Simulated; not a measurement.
# Magnetic state of GdCr2Si2 from several starts, part 2 of 2

Does GdCr2Si2 prefer parallel or opposed moments?

Plane-wave spin-polarised DFT; first run at PBEsol with U = 6 eV on Gd f; each input names its own settings.

So far, largest site moment (μB): step 2 (run 1 (ferro +++)) 7.05; step 3 (order 2, typed as ferri +−+) 7.06; step 4 (run 3 (antiferro q=(1/2,0,1/2) +−+−+−)) 7.07.

In doubt: couplings from runs with rigid moments are approximate, which bears on exchange couplings and what follows from them.

### Step 5. Start 4: antiferro q=(0,0,1/2) +−+−−+

Level of this step: PBEsol with U = 6 eV on Gd f; plane-wave spin-polarised DFT, collinear, default PAW files, self-consistent single point.

The cell is doubled to 10 atoms to hold this order.

This run holds the same structure in another cell (a 7.707 → 3.853 Å, c 8.104 → 12.025 Å, α 76.4 → 71.5°, β 44.7 → 71.5°).

The input, input.yaml:

```yaml
crystal:
  lattice:
    - [3.85327719, 0.0, 0.0]
    - [0.0012282538, 3.8778089333, 0.0]
    - [3.8112520516, 3.8203450896, 10.7457090316]
  atoms:
    - { symbol: Gd, position: [0.000709, 0.00573, 0.000234], spin: 7.0 }
    - { symbol: Gd, position: [0.000709, 0.00573, 0.500234], spin: -7.0 }
    - { symbol: Cr, position: [0.246547, 0.760924, 0.2498295], spin: 2.5 }
    - { symbol: Cr, position: [0.246547, 0.760924, 0.7498295], spin: -2.5 }
    - { symbol: Cr, position: [0.750946, 0.250912, 0.25091], spin: -2.5 }
    - { symbol: Cr, position: [0.750946, 0.250912, 0.75091], spin: 2.5 }
    - { symbol: Si, position: [0.613737, 0.619722, 0.384108] }
    - { symbol: Si, position: [0.613737, 0.619722, 0.884108] }
    - { symbol: Si, position: [0.384473, 0.39215, 0.1166595] }
    - { symbol: Si, position: [0.384473, 0.39215, 0.6166595] }
magnetization:
  spin_polarized: true
kpoints:
  mp_grid: { grid: [12, 12, 4] }
hamiltonian:
  xc: pbesol
  hubbard:
    sites: [{ species: Gd, l: f, u_eff: 6.0 }]
    projectors: ortho-atomic
scf:
  occupations: { method: fermi_dirac, width: 0.05 }
  lower_state_search: "off"
checkpoint:
  write: ground.run
  compress: false
  write_wavefunctions: false
  write_every: 100000
```

The run is started by

```console
$ dft run input.yaml --threads 4 --pin off --max-ram 8192MiB --backend cpu --events-out ev --progress --plain --runs-dir out
```

Numbers of over 12 decimals in the logs are rounded to 6 here.

The log of the run:

```text
Engine: dft, aarch64-unknown-linux-gnu
Pseudopotentials: kind: paw
Pseudopotential: Gd, paw, valence charge 18, recommended cutoff 420 eV (normal), Gd.paw
Pseudopotential: Cr, paw, valence charge 14, recommended cutoff 420 eV (normal), Cr.paw
Pseudopotential: Si, paw, valence charge 4, recommended cutoff 420 eV (normal), Si.paw
Functional definition: PBEsol
  exchange = pbesol_x
  correlation = pbesol_c
Crystal: 10 atoms, lattice volume = 160.565 Å³
Basis set: ecut = 420 eV, 3143 PW (Γ)
[...]
SCF iter  16: F=—  HF=-34342.844906 eV  |F-HF|=—  |Δ(HF+E_count)|=   9.80e-6  Δρ=9.93e-5 (↑9.93e-5 ↓9.91e-5)  dr2=8.28e-5  dr2_m=1.69e-6  M=-0.000 μB ∫|m|=20.385 μB  β_m=0.90  ethr=8.71e-8  ⟨swp⟩=1.9  Hψ=49878  notcnv=0  defer=8162
SCF iter  17: F=—  HF=-34342.844901 eV  |F-HF|=—  |Δ(HF+E_count)|=   5.34e-6  Δρ=1.64e-5 (↑1.47e-5 ↓1.64e-5)  dr2=1.85e-6  dr2_m=3.39e-8  M=0.000 μB ∫|m|=20.385 μB  β_m=0.79  ethr=7.66e-8  ⟨swp⟩=2.0  Hψ=49750  notcnv=0  defer=8162
Error: SIGTERM received: cancelled by the caller after 17 completed SCF iterations
```

Wall time 5 min (4 threads of Arm Neoverse V2, shared host); peak memory 5.8 GiB.

Residual by cycle:

cycle, log10 residual and a bar from the least value:
```
        1        2.3 ##############################
        2        0.4 #######################
        4       -0.7 ###################
        5       -0.9 ##################
        7       -0.4 ####################
        8       -1.0 ##################
       10       -1.0 ##################
       11       -0.7 ###################
       13       -1.9 ##############
       14       -3.1 ##########
       16       -4.1 ######
       17       -5.7
```

The run was cut off at its time limit.

After 17 cycles the residual stands at 1.9e-6.

The program's message: “Error: SIGTERM received: cancelled by the caller after 17 completed SCF iterations”

### Step 6. Start 5: antiferro q=(1/2,1/2,0) +−+−+−

A self-consistent run from these starting moments shows which magnetic state they lead to.

This order needs a doubled cell of 10 atoms.

This run holds the same structure in another cell (b 3.878 → 5.468 Å, c 8.104 → 6.012 Å, α 76.4 → 63.3°, β 44.7 → 71.5°, γ 90.0 → 45.2°).

input.yaml, the sections that differ from step 5:

```yaml
crystal:
  lattice:
    - [7.70655438, 0.0, 0.0]
    - [3.8545054438, 3.8778089333, 0.0]
    - [1.9056260258, 1.9101725448, 5.3728545158]
  atoms:
    - { symbol: Gd, position: [0.9974895, 0.00573, 0.000468], spin: 7.0 }
    - { symbol: Gd, position: [0.4974895, 0.00573, 0.000468], spin: -7.0 }
    - { symbol: Cr, position: [0.7428115, 0.760924, 0.499659], spin: 2.5 }
    - { symbol: Cr, position: [0.2428115, 0.760924, 0.499659], spin: -2.5 }
    - { symbol: Cr, position: [0.250017, 0.250912, 0.50182], spin: 2.5 }
    - { symbol: Cr, position: [0.750017, 0.250912, 0.50182], spin: -2.5 }
    - { symbol: Si, position: [0.9970075, 0.619722, 0.768216] }
    - { symbol: Si, position: [0.4970075, 0.619722, 0.768216] }
    - { symbol: Si, position: [0.9961615, 0.39215, 0.233319] }
    - { symbol: Si, position: [0.4961615, 0.39215, 0.233319] }
kpoints:
  mp_grid: { grid: [6, 12, 8] }
# magnetization, hamiltonian, scf, checkpoint: as in step 5
```

The log of the run:

```text
[...]
Crystal: 10 atoms, lattice volume = 160.565 Å³
Basis set: ecut = 420 eV, 3113 PW (Γ)
Bands: 80, of which v1, the nominal top of the filled ones, is band 54 counted from 1 (53 counted from 0)
Symmetry: 1 space group operations
[...]
k-points: 292 of 576 (time reversal used)
[...]
Starting moments: Σ|m| = 24 μB on 6 of 10 sites
[...]
Free energy (F): -34342.590361 eV
[...]
Internal energy: -34342.485277 eV  (E = F + TS)
E sigma→0 (E₀):  -34342.537819 eV
Entropy (-TS):   -0.105084 eV (-10.508 meV/atom)
Fermi energy:    13.991479 eV
[...]
Occupation matrices written to <dir>
[key lines of the parts left out:]
SCF converged after 24 iterations
Magnetization: 0.0000 μB (54.0000 up, 54.0000 down)
```

Elapsed: 3.2 min, on 4 threads; peak memory 5 GiB.

The run ends antiferromagnetic, with moments up to 7.06 μB; some typed moments fell under 0.15 μB, 5.46 meV an atom above the first run in free energy.

### Step 7. The states side by side

Lowest of the starts tried; no proof of the ground state; «order kept» is no where a typed moment turned over or fell under 0.15 μB. Ranking, by row:

```
                   typed order        final state  order kept  energy over the lowest (meV an atom)  energy (meV a magnetic atom)  largest moment (μB)  net moment (μB a cell)  atoms
                     ferri +-+      ferrimagnetic         yes                                     0                             0                7.062                   7.014      5
antiferro q=(1/2,0,1/2) +-+-+-  antiferromagnetic         yes                                 48.42                          80.7                7.071                       0     10
                     ferro +++      ferromagnetic         yes                                 50.58                         84.31                7.053                   8.154      5
antiferro q=(1/2,1/2,0) +-+-+-  antiferromagnetic          no                                 56.04                          93.4                7.065                       0     10
```

### Step 8. Check by the couplings

Couplings from a run on the lowest state (rigid moments), the nearest shells, then any above a tenth of the largest J:

```
 pair  distance (Å)  mean J (meV)  range within the shell (meV)
Cr–Cr          2.69         -26.7                             0
Cr–Cr          2.72         -23.7                             0
Cr–Cr          2.74         -22.1                             0
Cr–Cr          2.77         -19.6                             0
Cr–Gd          3.29         -1.56                           1.4
Cr–Gd          3.30         -1.52                           1.3
Cr–Gd          3.31        -0.847                             0
Cr–Gd          3.32         -2.06                             0
Cr–Cr          3.85          4.95                          0.38
Cr–Cr          3.88          4.96                          0.35
Cr–Cr          6.61         -3.10                          0.39
Cr–Cr          6.62         -2.37                           1.1
```

With E = −Σ J e·e over ordered pairs, summed pair by pair out to 9.77 Å, the orders cost (meV a magnetic atom):

```
                   typed order  self-consistent  from the couplings
                     ferri +-+              0.0                 0.0
antiferro q=(1/2,0,1/2) +-+-+-             80.7                97.0
                     ferro +++             84.3               167.1
```

### Step 9. Outcome

| Property | Result |
| --- | --- |
| lowest state found | ferrimagnetic (typed ferri +−+) |
| largest site moment in that state | 7.06 μB |
| net moment a cell in that state | 7.01 μB |
| next state | antiferromagnetic, 80.7 meV a magnetic atom higher |

What this shows: Of the runs that finished, the ferrimagnetic state from the start «ferri +−+» lies lowest, with moments up to 7.06 μB, 81 meV a magnetic atom below the next, an antiferromagnetic state. 1 of 4 starts lost or turned typed moments, so their energies belong to the state reached, not the one typed. The couplings rank the orders as the self-consistent runs do; the largest miss is 82.8 meV, on an order at 84.3 meV. Not in the ranking, since the run did not finish: «antiferro q=(0,0,1/2) +−+−−+».

What this leaves open: The k meshes of the cells are not all equivalent, which blurs small differences. Only free energies at a smearing of 0.05 eV are compared; with states at the Fermi level the differences shift at zero width. Only 4 distinct end states were reached, which is no proof of the ground state: further patterns and wavevectors are not in the ranking. The cell is a computed entry of a database, at its computed volume; whether it is the phase that this substance takes at low temperature was not checked, so the results belong to this structure alone. The program's own search for lower states was off in the run that this rests on. The 4f shell is half filled, so it carries no orbital moment to first order.

[Logs and program files are shortened in this print: banners, set-up blocks, solver, clock and traceback lines can be left out without a mark of their own.]

[Logs are printed without paths, hosts, clocks, repeated set-up lines and the standing remarks that a program may print on its own settings, such as how far it seeks lower states.]

[Hosts, paths, dates, database ids (printed as entryN), source tags and the programs' standing remarks are cut or masked in the printed files.]

[Where a cell is said to come from a database of computed structures, the database is the Materials Project.]
